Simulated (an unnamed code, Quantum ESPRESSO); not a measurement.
# CsCdF3 (Pm-3m): modes at Γ and the response to a field, part 3 of 3

Which modes does CsCdF3 (Pm-3m) have at the zone centre?

Quantum ESPRESSO 7.5; DFT LDA, scalar-relativistic, plane waves, PseudoDojo norm-conserving pseudopotentials.

So far, lowest optical zone-centre mode (cm⁻¹): step 6 (zone-centre analysis) 83.3. The relaxed cell has a = 4.378 Å (conventional setting).

**7. Sum rules set otherwise (asr no)**

Without the rule the raw error of the acoustic modes shows.

Contents of dynmat.in:

```
&input
   fildyn = 'g.dyn'
   asr = 'no'
   fileig = 'dynmat.eig'
   lperm = .true.
/
```

Command:

```
dynmat.x -in dynmat.in > dynmat.out
```

Output:

```text
[banner, memory and clock lines left out]
Program DYNMAT v.7.5

     Reading Dynamical Matrix from file g.dyn
     ...Force constants read
     ...epsilon and Z* read
     A direction for q was not specified:TO-LO splitting will be absent

     Polarizability (A^3 units)
     multiply by 0.628612 for Clausius-Mossotti correction
        11.835372    0.000000    0.000000
         0.000000   11.835372    0.000000
         0.000000    0.000000   11.835372

     IR activities are in (D/A)^2/amu units

# mode   [cm-1]    [THz]      IR
    1     -1.86   -0.0556    0.0000
    2     -1.86   -0.0556    0.0000
    3     -1.86   -0.0556    0.0000
    4     83.30    2.4974    0.1811
    5     83.30    2.4974    0.1811
    6     83.30    2.4974    0.1811
    7    114.71    3.4390    0.0000
    8    114.71    3.4390    0.0000
    9    114.71    3.4390    0.0000
   10    134.76    4.0400    3.9316
   11    134.76    4.0400    3.9316
   12    134.76    4.0400    3.9316
   13    412.23   12.3584    3.7481
   14    412.23   12.3584    3.7481
   15    412.23   12.3584    3.7481

Electronic dielectric permittivity tensor (relative, adimensional)
         2.772417    0.000000    0.000000
         0.000000    2.772417    0.000000
         0.000000    0.000000    2.772417

 ... with zone-center polar mode contributions
         9.499051    0.000000   -0.000000
         0.000000    9.499051   -0.000000
        -0.000000   -0.000000    9.499051

[end of the log left out, with the tail of the file of modes that dynmat.x writes under the same name]
```

Hardware: 1 thread of Arm Neoverse V2, shared host.

Read from the output:

```
largest acoustic frequency at the zone centre before the sum rule : -1.86 cm⁻¹
highest optical zone-centre mode (no LO-TO term)                  : 412.2 cm⁻¹
lowest optical zone-centre mode                                   : 83.3 cm⁻¹
mean static dielectric constant                                   : 9.499
```

Zone-centre frequencies as printed; negative means imaginary. Modes:

| mode | frequency (cm⁻¹) |
| --- | --- |
| 1 | -1.86 |
| 2 | -1.86 |
| 3 | -1.86 |
| 4 | 83.3 |
| 5 | 83.3 |
| 6 | 83.3 |
| 7 | 114.7 |
| 8 | 114.7 |
| 9 | 114.7 |
| 10 | 134.8 |
| 11 | 134.8 |
| 12 | 134.8 |
| 13 | 412.2 |
| 14 | 412.2 |
| 15 | 412.2 |

Against the first rule no mode moves by more than 1.9 cm⁻¹.

**8. Sum rules set otherwise (asr crystal)**

The rule can be imposed in more than one way; the choices should agree where the raw error is small.

Contents of dynmat.in:

```
&input
   fildyn = 'g.dyn'
   asr = 'crystal'
   fileig = 'dynmat.eig'
   lperm = .true.
/
```

Command:

```
dynmat.x -in dynmat.in > dynmat.out
```

Output:

```text
[banner, memory and clock lines left out]
Program DYNMAT v.7.5

     Reading Dynamical Matrix from file g.dyn
     ...Force constants read
     ...epsilon and Z* read
     Acoustic Sum Rule: || Z*(ASR) - Z*(orig)|| =    2.398088E-03
     Acoustic Sum Rule: ||dyn(ASR) - dyn(orig)||=    5.486712E-05
     A direction for q was not specified:TO-LO splitting will be absent

     Polarizability (A^3 units)
     multiply by 0.628612 for Clausius-Mossotti correction
        11.835372    0.000000    0.000000
         0.000000   11.835372    0.000000
         0.000000    0.000000   11.835372

     IR activities are in (D/A)^2/amu units

# mode   [cm-1]    [THz]      IR
    1     -0.00   -0.0000    0.0000
    2     -0.00   -0.0000    0.0000
    3     -0.00   -0.0000    0.0000
    4     83.31    2.4977    0.1807
    5     83.31    2.4977    0.1807
    6     83.31    2.4977    0.1807
    7    114.71    3.4390    0.0000
    8    114.71    3.4390    0.0000
    9    114.71    3.4390    0.0000
   10    134.74    4.0394    3.9288
   11    134.74    4.0394    3.9288
   12    134.74    4.0394    3.9288
   13    412.24   12.3586    3.7466
   14    412.24   12.3586    3.7466
   15    412.24   12.3586    3.7466

Electronic dielectric permittivity tensor (relative, adimensional)
         2.772417    0.000000    0.000000
         0.000000    2.772417    0.000000
         0.000000    0.000000    2.772417

 ... with zone-center polar mode contributions
         9.494811    0.000000   -0.000000
         0.000000    9.494811   -0.000000
        -0.000000   -0.000000    9.494811

[end of the log left out, with the tail of the file of modes that dynmat.x writes under the same name]
```

This step gave:

```
lowest optical zone-centre mode : 83.31 cm⁻¹
mean static dielectric constant : 9.495
```

Zone-centre frequencies as printed; negative means imaginary. Modes:

| mode | frequency (cm⁻¹) |
| --- | --- |
| 1 | 0 |
| 2 | 0 |
| 3 | 0 |
| 4 | 83.31 |
| 5 | 83.31 |
| 6 | 83.31 |
| 7 | 114.7 |
| 8 | 114.7 |
| 9 | 114.7 |
| 10 | 134.7 |
| 11 | 134.7 |
| 12 | 134.7 |
| 13 | 412.2 |
| 14 | 412.2 |
| 15 | 412.2 |

Against the first rule no mode moves by more than 0.1 cm⁻¹.

**9. Modes along a direction of q (1 0 0)**

A longitudinal polar mode sets up a macroscopic field that stiffens it; the term hangs on the direction from which q goes to zero.

Contents of dynmat.in:

```
&input
   fildyn = 'g.dyn'
   asr = 'simple'
   fileig = 'dynmat.eig'
   q(1) = 1.0
   q(2) = 0.0
   q(3) = 0.0
/
```

Command:

```
dynmat.x -in dynmat.in > dynmat.out
```

Output:

```text
[banner, memory and clock lines left out]
Program DYNMAT v.7.5

     Reading Dynamical Matrix from file g.dyn
     ...Force constants read
     ...epsilon and Z* read

     Polarizability (A^3 units)
     multiply by 0.628612 for Clausius-Mossotti correction
        11.835372    0.000000    0.000000
         0.000000   11.835372    0.000000
         0.000000    0.000000   11.835372

     IR activities are in (D/A)^2/amu units

# mode   [cm-1]    [THz]      IR
    1     -0.00   -0.0000    0.0000
    2     -0.00   -0.0000    0.0000
    3      0.00    0.0000    0.0000
    4     83.32    2.4980    0.1810
    5     83.32    2.4980    0.1810
    6     85.49    2.5630    0.0086
    7    114.71    3.4388    0.0000
    8    114.71    3.4388    0.0000
    9    114.71    3.4388    0.0000
   10    134.76    4.0399    3.9285
   11    134.76    4.0399    3.9285
   12    217.34    6.5156    2.3761
   13    412.26   12.3593    3.7465
   14    412.26   12.3593    3.7465
   15    461.02   13.8211    5.4713

[end of the log left out, with the tail of the file of modes that dynmat.x writes under the same name]
```

Numbers from this step:

```yaml
highest_mode_moved_by_the_lo_to_term: 461.0 cm⁻¹
```

Zone-centre frequencies as printed; negative means imaginary. Modes:

| mode | frequency (cm⁻¹) |
| --- | --- |
| 1 | 0 |
| 2 | 0 |
| 3 | 0 |
| 4 | 83.32 |
| 5 | 83.32 |
| 6 | 85.49 |
| 7 | 114.7 |
| 8 | 114.7 |
| 9 | 114.7 |
| 10 | 134.8 |
| 11 | 134.8 |
| 12 | 217.3 |
| 13 | 412.3 |
| 14 | 412.3 |
| 15 | 461 |

The field moves 3 modes; the highest of them now lies at 461 cm⁻¹, where the highest that moved away lay at 412.

**10. A second program**

A second program on the same cell, potentials, cutoff and meshes tests the implementation of the phonon response, not its convergence. Its field response is summed in its own way. Its k mesh is centred on Γ.

This step: DFT LDA, scalar-relativistic, plane waves, PseudoDojo norm-conserving pseudopotentials (unnamed code).

Contents of input.yaml:

```yaml
crystal:
  lattice:
    - [4.3779949061, 0.0, 0.0]
    - [0.0, 4.3779949061, 0.0]
    - [0.0, 0.0, 4.3779949061]
  atoms:
    - { symbol: Cs, position: [0.0, 0.0, 0.0] }
    - { symbol: Cd, position: [0.5, 0.5, 0.5] }
    - { symbol: F, position: [0.0, 0.5, 0.5] }
    - { symbol: F, position: [0.5, 0.0, 0.5] }
    - { symbol: F, position: [0.5, 0.5, 0.0] }
kpoints:
  mp_grid: { grid: [4, 4, 4] }
hamiltonian:
  xc: lda
  pseudopotentials: { kind: nc, accuracy: standard }
scf:
  occupations: { method: fixed }
output:
  eigenvalues: true
basis:
  ecutwfc: 1278.935
phonons:
  method: dfpt
  dielectric: true
  rigid_motions: translations
```

Command:

```
dft run input.yaml --threads 4 --pin off --max-ram 8192MiB --backend cpu --events-out ev --progress --plain --runs-dir out
```

Output:

```text
Warning: basis.ecutwfc = 1278.935 eV is below the records' recommended 1387.780699 eV, and the density's cutoff is lower with it unless basis.ecutrho_ratio is high enough to keep the records' density cutoff: compare with a run at a higher cutoff
Engine: dft, aarch64-unknown-linux-gnu
Pseudopotentials: kind: nc
Pseudopotential: Cs, nc, valence charge 9, recommended cutoff 653.07327 eV (normal), Cs.nc.paw (PseudoDojo's, or run here from an input of PseudoDojo's; its table is named by hamiltonian.pseudopotentials.accuracy)
Pseudopotential: Cd, nc, valence charge 20, recommended cutoff 1387.780699 eV (normal), Cd.nc.paw (PseudoDojo's, or run here from an input of PseudoDojo's; its table is named by hamiltonian.pseudopotentials.accuracy)
Pseudopotential: F, nc, valence charge 7, recommended cutoff 1142.878222 eV (normal), F.nc.paw (PseudoDojo's, or run here from an input of PseudoDojo's; its table is named by hamiltonian.pseudopotentials.accuracy)
Functional definition: SPW92
  exchange = slater_x
  correlation = pw_c
Crystal: 5 atoms, lattice volume = 83.912 Å³
Basis set: ecut = 1278.935 eV, 8709 PW (Γ), exchange–correlation on 108×108×108 points (8 copies of the dense FFT grid, shifted against one another)
Bands: 30, of which v1, the nominal top of the filled ones, is band 25 counted from 1 (24 counted from 0)
Symmetry: 48 space group operations
k-points: 30 of 64 (irreducible under 2 space group operations, time reversal used)
Non-local potential: Cs, projectors of the file, l = 0: 2, l = 1: 2, l = 2: 2, l = 3: 2
Non-local potential: Cd, projectors of the file, l = 0: 2, l = 1: 2, l = 2: 2
Non-local potential: F, projectors of the file, l = 0: 2, l = 1: 2, l = 2: 1
Initial density: superposition of atomic densities (chi_scale 0.1, normalization cell, long waves kept (reshape's long-wave potential 0.00 eV rms))
Initial wavefunctions: pseudopotential atomic-orbital guess
Functional: x = slater, c = lda
SCF iter   1: F=—  HF=-7428.514681 eV  |F-HF|=—  |Δ(HF+E_count)|=         —  Δρ=2.12e-1  dr2=3.05e1  ethr=3.10e-3  ⟨swp⟩=5.4  Hψ=3983  notcnv=0  defer=79
preconditioner: auto → Resta (q_TF=auto, 2.503 Å⁻¹)  ε∞=4.1  [insulator: Δε(μ)=1.070 eV  Ē_g=14.836 eV  n_scr=26 (ndim 8)  ℏωp=26.3 eV  f_vac=0.005  ε∞_Penn≈4.1]
SCF iter   2: F=—  HF=-7419.961096 eV  |F-HF|=—  |Δ(HF+E_count)|=    8.55e0  Δρ=5.79e-2  dr2=1.64e0  ethr=3.10e-3  ⟨swp⟩=4.8  Hψ=2625  notcnv=0  defer=80
SCF iter   3: F=—  HF=-7419.439246 eV  |F-HF|=—  |Δ(HF+E_count)|=   5.22e-1  Δρ=2.08e-2  dr2=3.53e-1  ethr=3.10e-3  ⟨swp⟩=2.8  Hψ=1751  notcnv=0  defer=79
SCF iter   4: F=—  HF=-7419.290006 eV  |F-HF|=—  |Δ(HF+E_count)|=   1.49e-1  Δρ=7.01e-3  dr2=5.60e-2  ethr=7.05e-4  ⟨swp⟩=2.5  Hψ=1570  notcnv=0  defer=86
SCF iter   5: F=—  HF=-7419.267342 eV  |F-HF|=—  |Δ(HF+E_count)|=   2.27e-2  Δρ=1.61e-3  dr2=2.85e-3  ethr=1.12e-4  ⟨swp⟩=2.9  Hψ=1917  notcnv=0  defer=83
SCF iter   6: F=—  HF=-7419.266737 eV  |F-HF|=—  |Δ(HF+E_count)|=   6.05e-4  Δρ=5.31e-4  dr2=1.25e-4  ethr=5.70e-6  ⟨swp⟩=2.7  Hψ=1699  notcnv=0  defer=83
SCF iter   7: F=—  HF=-7419.266700 eV  |F-HF|=—  |Δ(HF+E_count)|=   3.64e-5  Δρ=5.62e-5  dr2=3.66e-6  ethr=2.50e-7  ⟨swp⟩=2.0  Hψ=1542  notcnv=0  defer=83
SCF iter   8: F=—  HF=-7419.267091 eV  |F-HF|=—  |Δ(HF+E_count)|=   3.91e-4  Δρ=2.23e-5  dr2=2.48e-7  ethr=7.33e-9  ⟨swp⟩=3.1  Hψ=1795  notcnv=0  defer=80
SCF iter   9: F=—  HF=-7419.267091 eV  |F-HF|=—  |Δ(HF+E_count)|=   4.60e-8  Δρ=3.67e-6  dr2=5.01e-9  ethr=4.95e-10  ⟨swp⟩=2.4  Hψ=1657  notcnv=0  defer=80
SCF iter  10: F=-7419.267091 eV  HF=-7419.267091 eV  |F-HF|=9.09e-12  |Δ(HF+E_count)|=  1.64e-10  Δρ=3.04e-7  dr2=4.37e-11  ethr=1.00e-12  ⟨swp⟩=16.9  Hψ=8500  notcnv=0
SCF 1 converged in 10 iterations: F = -7419.267091 eV  dr2 = 4.37e-11
DFPT response loops at Γ: preconditioner auto → none (the input reference at scf.mixing.eps_inf says where Resta's filter doesn't serve); β = 0.50; Broyden in place of MSR1
── the response to a field inside a basis, on 4×4×4 k-points: an SCF that follows is theirs, and a resumed run solves both again ──
Bands: 26, of which v1, the nominal top of the filled ones, is band 25 counted from 1 (24 counted from 0)
k-points: 4 of 64
Initial density: handed on by an earlier stage of this run
Initial wavefunctions: pseudopotential atomic-orbital guess (no wavefunctions were taken with the density)
Eigensolver: Dense (4 Hₖ)
SCF iter   1: F=—  HF=-7419.233659 eV  |F-HF|=—  |Δ(HF+E_count)|=         —  Δρ=4.46e-4  dr2=1.85e-5  ethr=1.00e-1
preconditioner: auto → Resta (q_TF=auto, 2.503 Å⁻¹)  ε∞=5.5  [insulator: Δε(μ)=4.389 eV  Ē_g=12.415 eV  n_scr=26 (ndim 8)  ℏωp=26.3 eV  f_vac=0.030  ε∞_Penn≈5.5]
SCF iter   2: F=—  HF=-7419.233664 eV  |F-HF|=—  |Δ(HF+E_count)|=   5.36e-6  Δρ=2.13e-4  dr2=3.88e-6  ethr=3.69e-8
SCF iter   3: F=—  HF=-7419.233667 eV  |F-HF|=—  |Δ(HF+E_count)|=   2.86e-6  Δρ=3.72e-5  dr2=2.09e-7  ethr=7.76e-9
SCF iter   4: F=-7419.233667 eV  HF=-7419.233667 eV  |F-HF|=1.30e-8  |Δ(HF+E_count)|=   7.91e-8  Δρ=6.03e-6  dr2=2.22e-8  ethr=4.17e-10
SCF 1 converged in 4 iterations: F = -7419.233667 eV  dr2 = 2.22e-8
DFPT response loops at Γ: mixed as the last ones told, above
SCF converged after 10 iterations
Free energy (F): -7419.267091 eV
Harris-Foulkes:  -7419.267091 eV  (|F-HF|=9.09e-12)
Internal energy: -7419.267091 eV  (E = F + TS)
E sigma→0 (E₀):  -7419.267091 eV
Fermi energy:    5.627249 eV
--- Per-component energies (eV) ---
  E_band       = -556.122008
  E_kinetic    = 3137.712709
  E_local      = -7663.249302  (includes V_loc(G=0)·N_el)
  E_nonlocal   = -26.940134
  E_hartree    = 2600.307436
  E_xc         = -1285.740176
  E_vxc        = -1204.260160  (∫ρ·V_xc dr)
  E_ewald      = -4181.357624
  E_smearing   = -0.000000  (= −TS)
  E_closure    = -0.000000  (closes the sum)
  Σ components = -7419.267091   (vs F -7419.267091, Δ=0.00e0)
--- Band table (eV; the first three rows and the last of 30) ---
  k-point 0: bands = [... 21 lower, 3.7178, 4.2066, 4.2066, 4.2066, 8.8548, 12.7503, 12.7503, 15.4407, ... 1 higher]
  k-point 1: bands = [... 21 lower, 3.7343, 3.8280, 4.1602, 4.1602, 9.9327, 13.1934, 13.4233, 15.4866, ... 1 higher]
  k-point 2: bands = [... 21 lower, 3.7004, 3.9327, 4.1834, 4.1834, 11.5009, 13.0024, 13.6951, 15.2701, ... 1 higher]
  k-point 29: bands = [... 21 lower, 4.4319, 4.4319, 5.6272, 5.6272, 12.5378, 12.5378, 12.5378, 14.1465, ... 1 higher]
--- Phonons (Γ-DFPT): 4 representative perturbations + reference, on 30 of 64 k-points (Σ response iterations 13) ---
  k mesh reduced under 2 symmetry operations, with k and −k counted as one. Each operation leaves every solved perturbation unchanged. A smaller set is not considered because the run solves the response to a homogeneous field
  ASR residual: 6.405e-4 → 0.000e0 eV/Å²; symmetrization residual: 1.712e-5 eV/Å²
  ASR residual per site (eV/Å²): 1.40e-4 6.25e-4 6.40e-4 6.40e-4 6.40e-4
  Γ frequencies (cm⁻¹): 0.00 0.00 0.00 83.36 83.36 83.36 114.82 114.82 114.82 134.89 134.89 134.89 412.24 412.24 412.24
  ε∞ (high-frequency dielectric tensor):
        2.770023     0.000000     0.000000
        0.000000     2.770023     0.000000
        0.000000     0.000000     2.770023
  ε⁰ (static dielectric tensor: ions relaxed, cell fixed):
        9.492711     0.000000     0.000000
        0.000000     9.492711    -0.000000
        0.000000    -0.000000     9.492711
  ε⁰ − ε∞ (ionic part):
        6.722688     0.000000     0.000000
        0.000000     6.722688    -0.000000
        0.000000    -0.000000     6.722688
  softest optical mode at Γ: 83.36 cm⁻¹; the repairs (sum rule, projections) moved no ω² at Γ by more than (3.58 cm⁻¹)²
  Born effective charges Z* (e; rows j = field, columns β = displacement):
    site 0:
         1.38465   -0.00000    0.00000
         0.00000    1.38465    0.00000
         0.00000    0.00000    1.38465
    site 1:
         2.44338   -0.00000    0.00000
         0.00000    2.44338    0.00000
         0.00000    0.00000    2.44338
    site 2:
        -1.72861    0.00000    0.00000
         0.00000   -1.04971    0.00000
        -0.00000    0.00000   -1.04971
    site 3:
        -1.04971   -0.00000   -0.00000
        -0.00000   -1.72861    0.00000
        -0.00000    0.00000   -1.04971
    site 4:
        -1.04971   -0.00000    0.00000
        -0.00000   -1.04971    0.00000
         0.00000    0.00000   -1.72861
  Z* charge neutrality: 4.317e-4 e pre-enforcement
  solved inside a basis spanned on kpoints, on 4×4×4 k-points, its susceptibility summed on 8×8×8: ε∞ is read to err by 6.1e-3, Z* by 2.3e-2 e (field_mesh: kpoints solves on kpoints); Z* is corrected for what the basis lacks
  optical modes at Γ without the LO–TO term, one row a degenerate level:
      ω (cm⁻¹)  modes    IR ((D/Å)²/amu)
         83.36      3             0.5522
        114.82      3             0.0000
        134.89      3            11.7880
        412.24      3            11.2482
  optical modes at Γ + LO–TO along q̂ = [1.0000, 0.0000, 0.0000]:
      ω (cm⁻¹)  modes    IR ((D/Å)²/amu)
         83.36      2             0.3682
         85.57      1             0.0088
        114.82      3             0.0000
        134.89      2             7.8587
        217.50      1             2.3754
        412.24      2             7.4988
        461.10      1             5.4787
  optical modes at Γ + LO–TO along q̂ = [0.0000, 1.0000, 0.0000]:
      ω (cm⁻¹)  modes    IR ((D/Å)²/amu)
         83.36      2             0.3682
         85.57      1             0.0088
        114.82      3             0.0000
        134.89      2             7.8587
        217.50      1             2.3754
        412.24      2             7.4988
        461.10      1             5.4787
  optical modes at Γ + LO–TO along q̂ = [0.0000, 0.0000, 1.0000]:
      ω (cm⁻¹)  modes    IR ((D/Å)²/amu)
         83.36      2             0.3682
         85.57      1             0.0088
        114.82      3             0.0000
        134.89      2             7.8587
        217.50      1             2.3754
        412.24      2             7.4988
        461.10      1             5.4787
```

The job ended after 74 s (4 threads; peak memory 1.9 GiB; 4.7 min of CPU time).

Numbers from this step:

```yaml
sum_rule_residual_before_enforcement: 6.40e-4 eV/Å²
miss_of_the_charge_sum_rule: 4.32e-4 e
estimated_error_of_the_dielectric_tensor: 0.006094
estimated_error_of_the_born_charges: 0.02290 e
lowest_optical_zone_centre_mode: 83.36 cm⁻¹
mean_high_frequency_dielectric_constant: 2.77
largest_born_charge_in_size_third_of_the_trace: 2.443 e
mean_static_dielectric_constant: 9.493
highest_mode_moved_by_the_lo_to_term: 461.1 cm⁻¹
```

Transverse modes. Infrared lines, with heights relative to the strongest:

| position (cm⁻¹) | label | IR intensity ((D/Å)²/amu), degenerate modes summed, relative |
| --- | --- | --- |
| 83 | T1u | 4.7 |
| 115 | T2u | 0.0 |
| 135 | T1u | 100 |
| 412 | T1u | 95 |

**11. The two compared: QE PseudoDojo and the unnamed code, PseudoDojo**

Numbers from this step:

| Property | Result |
| --- | --- |
| root-mean-square difference | 0.09 cm⁻¹ |
| largest difference | 0.13 cm⁻¹ |

The 12 of 12 modes that differ most. Frequencies side by side:

| q (reciprocal lattice) | mode | QE PseudoDojo (cm⁻¹) | unnamed code, PseudoDojo (cm⁻¹) |
| --- | --- | --- | --- |
| 0 0 0 | 4 | 83.32 | 83.36 |
| 0 0 0 | 5 | 83.32 | 83.36 |
| 0 0 0 | 6 | 83.32 | 83.36 |
| 0 0 0 | 7 | 114.7 | 114.8 |
| 0 0 0 | 8 | 114.7 | 114.8 |
| 0 0 0 | 9 | 114.7 | 114.8 |
| 0 0 0 | 10 | 134.8 | 134.9 |
| 0 0 0 | 11 | 134.8 | 134.9 |
| 0 0 0 | 12 | 134.8 | 134.9 |
| 0 0 0 | 13 | 412.3 | 412.2 |
| 0 0 0 | 14 | 412.3 | 412.2 |
| 0 0 0 | 15 | 412.3 | 412.2 |

The two runs side by side. Further quantities:

| quantity | QE PseudoDojo | unnamed code, PseudoDojo |
| --- | --- | --- |
| mean ε∞ | 2.772 | 2.77 |
| largest Born charge in size (e; the first before, the second after the charge sum rule) | 2.444 | 2.443 |

At the zone centre the largest difference (acoustic modes at Γ apart) is 0.03 % of the highest mode.

**12. Outcome**

```json
{
 "space group after relaxation": "Pm-3m",
 "volume per atom": "16.8 Å³",
 "gap on the k-mesh": "3.23 eV",
 "highest optical zone-centre mode (no LO-TO term)": "412.3 cm⁻¹",
 "lowest optical zone-centre mode": "83.3 cm⁻¹",
 "highest mode moved by the LO-TO term": "461.0 cm⁻¹",
 "mean high-frequency dielectric constant": "2.77",
 "largest Born charge in size (third of the trace)": "2.44 e",
 "mean static dielectric constant": "9.49",
 "imaginary optical modes at the zone centre (no q mesh in this session)": "none",
 "largest difference from the unnamed code, PseudoDojo": "0.13 cm⁻¹"
}
```

**Reading.** At the LDA level the optical modes of CsCdF3 (Pm-3m) at the zone centre (no LO-TO term) run from 83 to 412 cm⁻¹. Along the directions run, the highest mode that the macroscopic field moves lies at 461 cm⁻¹. Lattice motion raises the mean dielectric constant from 2.772 to 9.494. Of the 12 optical modes, 9 are infrared active alone and 3 are silent. QE PseudoDojo and the unnamed code, PseudoDojo agree to 0.13 cm⁻¹ (0.03 % of the highest mode compared) on all solved modes but the acoustic ones at Γ, without the LO-TO term. These are harmonic frequencies at zero temperature: anharmonic shifts and linewidths and thermal expansion are left out. Spin-orbit coupling is left out, which can matter for the heavy elements here. The relaxation ran at 94 Ry, under the 102 Ry recommended for these files; the stress of so short a basis can leave the cell about one per cent too small. The unnamed code warns that the cutoff lies 8 % under the one recommended for these files; agreement at one cutoff is not convergence. The structure comes from a database and need not be the phase that is stable at ambient conditions.

[Host names and launcher messages were left out of these logs when they were recorded.]

[Logs are printed without paths, hosts, clocks, repeated set-up lines and the standing remarks that a program may print on its own settings, such as how far it seeks lower states.]

[Hosts, paths, dates, database ids (printed as entryN), source tags and the programs' standing remarks are cut or masked in the printed files.]
